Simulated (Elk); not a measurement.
# TlBr: convergence and level of theory in optics, part 2 of 2

Aim: to see which settings the spectrum of TlBr depends on, and what each costs.

Elk 11.2.3 (patched build); DFT, LDA, all-electron APW+lo, Dirac cores, scalar-relativistic bands, independent-particle optical response without local fields.

So far. Step 9 (Functional TB-mBJ): ε∞ goes from 6.95 to 4.94 and the main peak goes from 4.70 to 5.29 eV, at 3.8 times the base run's time with the bands' step included (this step alone took 3.2 s, against 4.2 s). Step 10 (RPA with local fields, TB-mBJ): Against “functional TB-mBJ”: ε∞ goes from 4.94 to 4.17 and the main peak goes from 5.29 to 5.31 eV, at 7.0 times that run's time with the bands' step included (this step alone took 25 min, against 3.2 s).

**11. Bootstrap kernel, TB-mBJ (continued)**

The runs together. Table of Im ε by photon energy; read off at these points:

| photon energy (eV) | RPA with local fields, TB-mBJ | bootstrap kernel, TB-mBJ |
| --- | --- | --- |
| 0.50 | 0.0132 | 0.0180 |
| 1.00 | 0.0282 | 0.0387 |
| 1.50 | 0.0478 | 0.0666 |
| 2.00 | 0.0793 | 0.113 |
| 2.50 | 0.175 | 0.260 |
| 3.00 | 0.316 | 0.484 |
| 3.50 | 0.963 | 1.62 |
| 4.00 | 2.45 | 4.15 |
| 4.50 | 2.01 | 3.44 |
| 5.00 | 4.38 | 8.01 |
| 5.20 | 7.03 | 11.6 |
| 5.32 | 8.13 | 10.1 |
| 5.50 | 6.91 | 8.29 |
| 5.64 | 7.59 | 8.25 |
| 6.00 | 6.66 | 6.31 |
| 6.50 | 4.77 | 3.84 |
| 7.00 | 4.04 | 3.49 |
| 7.50 | 2.72 | 2.48 |
| 8.00 | 2.89 | 2.55 |
| 8.50 | 2.08 | 1.86 |
| 9.00 | 1.86 | 1.78 |
| 9.50 | 1.56 | 1.51 |
| 10.00 | 1.49 | 1.47 |
| 10.32 | 2.18 | 2.11 |
| 10.50 | 1.66 | 1.59 |
| 11.00 | 2.09 | 1.88 |
| 11.50 | 0.886 | 0.839 |
| 12.00 | 1.42 | 1.29 |
| 12.50 | 0.944 | 0.913 |
| 13.00 | 0.697 | 0.686 |
| 13.50 | 0.666 | 0.678 |
| 14.00 | 1.12 | 1.16 |
| 14.50 | 1.17 | 1.19 |
| 15.00 | 1.37 | 1.37 |
| 15.50 | 1.16 | 1.13 |

Against “RPA with local fields, TB-mBJ”: ε∞ goes from 4.17 to 4.69 and the main peak goes from 5.31 to 5.21 eV, at about the same cost with the bands' step included (this step alone took 20 min, against 25 min).

**12. Ground state with TB-mBJ and spin-orbit coupling**

This step: DFT, mBJ, all-electron APW+lo, Dirac cores, scalar-relativistic bands with second-variational spin-orbit coupling, ground state (Elk 11.2.3 (patched build)).

Contents of elk.in:

```
tasks
  1
  120

xctype
  100 208 12

metagga
  .true.

nempty
  12

lorbcnd
  .true.

rgkmax
  7.0

spinorb
  .true.

cmagz
  .true.

swidth
  0.0018375

maxscl
  100

epsengy
  1e-05

sppath
  './'

avec
  7.521109976011 0.000000000000 0.000000000000
  0.000000000000 7.521109976011 0.000000000000
  0.000000000000 0.000000000000 7.521109976011

atoms
  2
  'Tl.in'
  1
  0.000000000000 0.000000000000 0.000000000000   0.000 0.000 0.000
  'Br.in'
  1
  0.500000000000 0.500000000000 0.500000000000   0.000 0.000 0.000

ngridk
  8 8 8
```

Started as:

```
$ OMP_NUM_THREADS=4 elk
```

Elapsed: 15 min, on 4 threads of Intel Xeon at 2.50GHz (Skylake/Cascade Lake), shared host; peak memory 0.69 GiB; 52 min of CPU time.

Read-outs, printed or worked out from the files:

```
Fermi energy           : 3.776 eV
gap on the k-mesh      : 2.354 eV
direct gap on the mesh : 2.725 eV
total moment           : 2.65e-22 μB
```

With TB-mBJ and spin-orbit coupling the gap on the mesh is 2.35 eV, against 1.67 eV in the first ground state.

**13. Spin-orbit coupling, TB-mBJ**

Spin-orbit coupling splits p, d and f bands, most on heavy atoms, and doubles the states to solve for.

This step: DFT, mBJ, all-electron APW+lo, Dirac cores, scalar-relativistic bands with second-variational spin-orbit coupling, independent-particle optical response without local fields (Elk 11.2.3 (patched build)).

Edit elk.in of step 12 so:

```diff
@@ -1,4 +1,6 @@
 tasks
-  1
-  120
+  121
+
+optcomp
+  1 1
 
@@ -26,9 +28,7 @@
 swidth
-  0.0018375
+  0.0055124
 
-maxscl
-  100
-
-epsengy
-  1e-05
+wplot
+  400 100 0
+  0.0 0.58799
```

Started as:

```
$ OMP_NUM_THREADS=4 elk
```

Run time: 6.7 s. Hardware: 4 threads; peak memory 0.06 GiB; 25 s of CPU time.

Read-outs, printed or worked out from the files:

* electronic dielectric constant ε∞, mean over x, y and z (by symmetry where fewer were run): 4.983
* main peak of Im epsilon, first axis: 5.150 eV

TB-mBJ gaps from this build of Elk lie 0.1 to 0.25 eV off published all-electron values in test cases.

The Im ε has structure finer than the step of the table below, so its rows give means over 0.5 eV, whole bins alone (the curve runs from 0 to 16.0 eV). Peaks (eV: height): functional TB-mBJ 5.28: 10.7; spin-orbit coupling, TB-mBJ 5.16: 10.3, 6.20: 8.66.

The runs together. Im ε against photon energy; means over each step:

| photon energy (eV) | functional TB-mBJ | spin-orbit coupling, TB-mBJ |
| --- | --- | --- |
| 0.5 | 0.0167 | 0.0178 |
| 1.0 | 0.0357 | 0.0381 |
| 1.5 | 0.0605 | 0.0653 |
| 2.0 | 0.101 | 0.112 |
| 2.5 | 0.246 | 0.309 |
| 3.0 | 0.438 | 0.479 |
| 3.5 | 1.02 | 1.30 |
| 4.0 | 2.41 | 2.81 |
| 4.5 | 2.85 | 3.63 |
| 5.0 | 6.69 | 8.83 |
| 5.5 | 9.87 | 7.11 |
| 6.0 | 9.07 | 7.66 |
| 6.5 | 6.06 | 6.20 |
| 7.0 | 4.96 | 4.17 |
| 7.5 | 3.72 | 4.06 |
| 8.0 | 3.48 | 3.57 |
| 8.5 | 2.77 | 3.10 |
| 9.0 | 2.30 | 2.59 |
| 9.5 | 2.29 | 2.39 |
| 10.0 | 2.60 | 2.64 |
| 10.5 | 2.45 | 2.39 |
| 11.0 | 1.85 | 1.86 |
| 11.5 | 1.09 | 1.15 |
| 12.0 | 1.37 | 1.43 |
| 12.5 | 1.62 | 1.63 |
| 13.0 | 1.22 | 1.31 |
| 13.5 | 1.44 | 1.53 |
| 14.0 | 1.69 | 1.70 |
| 14.5 | 1.56 | 1.31 |
| 15.0 | 1.54 | 1.37 |
| 15.5 | 1.24 | 1.33 |

Against “functional TB-mBJ”: ε∞ goes from 4.94 to 4.98 and the main peak goes from 5.29 to 5.15 eV, at 3.6 times that run's time with the bands' step included (this step alone took 6.7 s, against 3.2 s).

**14. Runs side by side**

Times include the step that made the bands; memory is that of the last step alone.

Times are for 4 threads of Intel Xeon at 2.50GHz (Skylake/Cascade Lake), shared host. Results by setting:

| no. | run | electronic dielectric constant ε∞, mean over x, y and z (by symmetry where fewer were run) | main peak of Im epsilon, first axis (eV) | time | memory (GiB) |
| --- | --- | --- | --- | --- | --- |
| 1 | independent particles | 6.953 | 4.699 | 65 s | 0.04 |
| 2 | RPA with local fields | 6.045 | 4.724 | 22 min | 0.12 |
| 3 | bootstrap kernel | 6.663 | 4.179 | 25 min | 0.13 |
| 4 | functional PBE | 6.494 | 4.834 | 35 s | 0.04 |
| 5 | functional TB-mBJ | 4.936 | 5.289 | 4.1 min | 0.06 |
| 6 | RPA with local fields, TB-mBJ | 4.173 | 5.310 | 29 min | 0.18 |
| 7 | bootstrap kernel, TB-mBJ | 4.693 | 5.206 | 24 min | 0.19 |
| 8 | spin-orbit coupling, TB-mBJ | 4.983 | 5.150 | 15 min | 0.06 |

**15. Results**

* electronic dielectric constant ε∞, mean over x, y and z (by symmetry where fewer were run) (independent particles): 6.95
* main peak of Im epsilon, first axis: 4.70 eV

What this shows: ε∞ moves most in “RPA with local fields, TB-mBJ” (-40 %), “bootstrap kernel, TB-mBJ, local fields included” (-32 %) and “functional TB-mBJ” (-29 %). It changes by under 1 % in “spin-orbit coupling, TB-mBJ, against functional TB-mBJ”. On the mesh the gap is 1.67 eV and the least direct gap 1.67 eV. With PBE the gap on the mesh is 1.86 eV, against 1.67 eV in the first ground state. With TB-mBJ the gap on the mesh is 2.79 eV, against 1.67 eV in the first ground state. With TB-mBJ and spin-orbit coupling the gap on the mesh is 2.35 eV, against 1.67 eV in the first ground state. Across the runs of step 14 the electronic dielectric constant ε∞, mean over x, y and z (by symmetry where fewer were run) runs from 4.17 (RPA with local fields, TB-mBJ) to 6.95 (independent particles), while the wall time spans a factor of 50. In the base spectrum excitons and phonon-assisted transitions are missing, and so are local fields; LDA gaps are as a rule too small, which pulls the onset down and ε∞ up, while the missing spin-orbit coupling works the other way with such heavy atoms. Long-range and bootstrap kernels model the attraction of electron and hole only roughly. Spin-orbit coupling is left out of the base run although heavy atoms are present. The sum runs over mesh points, so small or evenly spaced maxima can still be ripples of the mesh.

[Machine, clock and banner lines and Python warnings are left out of the logs.]

[Logs are printed without paths, hosts, clocks, repeated set-up lines and the standing remarks that a program may print on its own settings, such as how far it seeks lower states.]

[Hosts, paths, dates, database ids (printed as entryN), source tags and the programs' standing remarks are cut or masked in the printed files.]
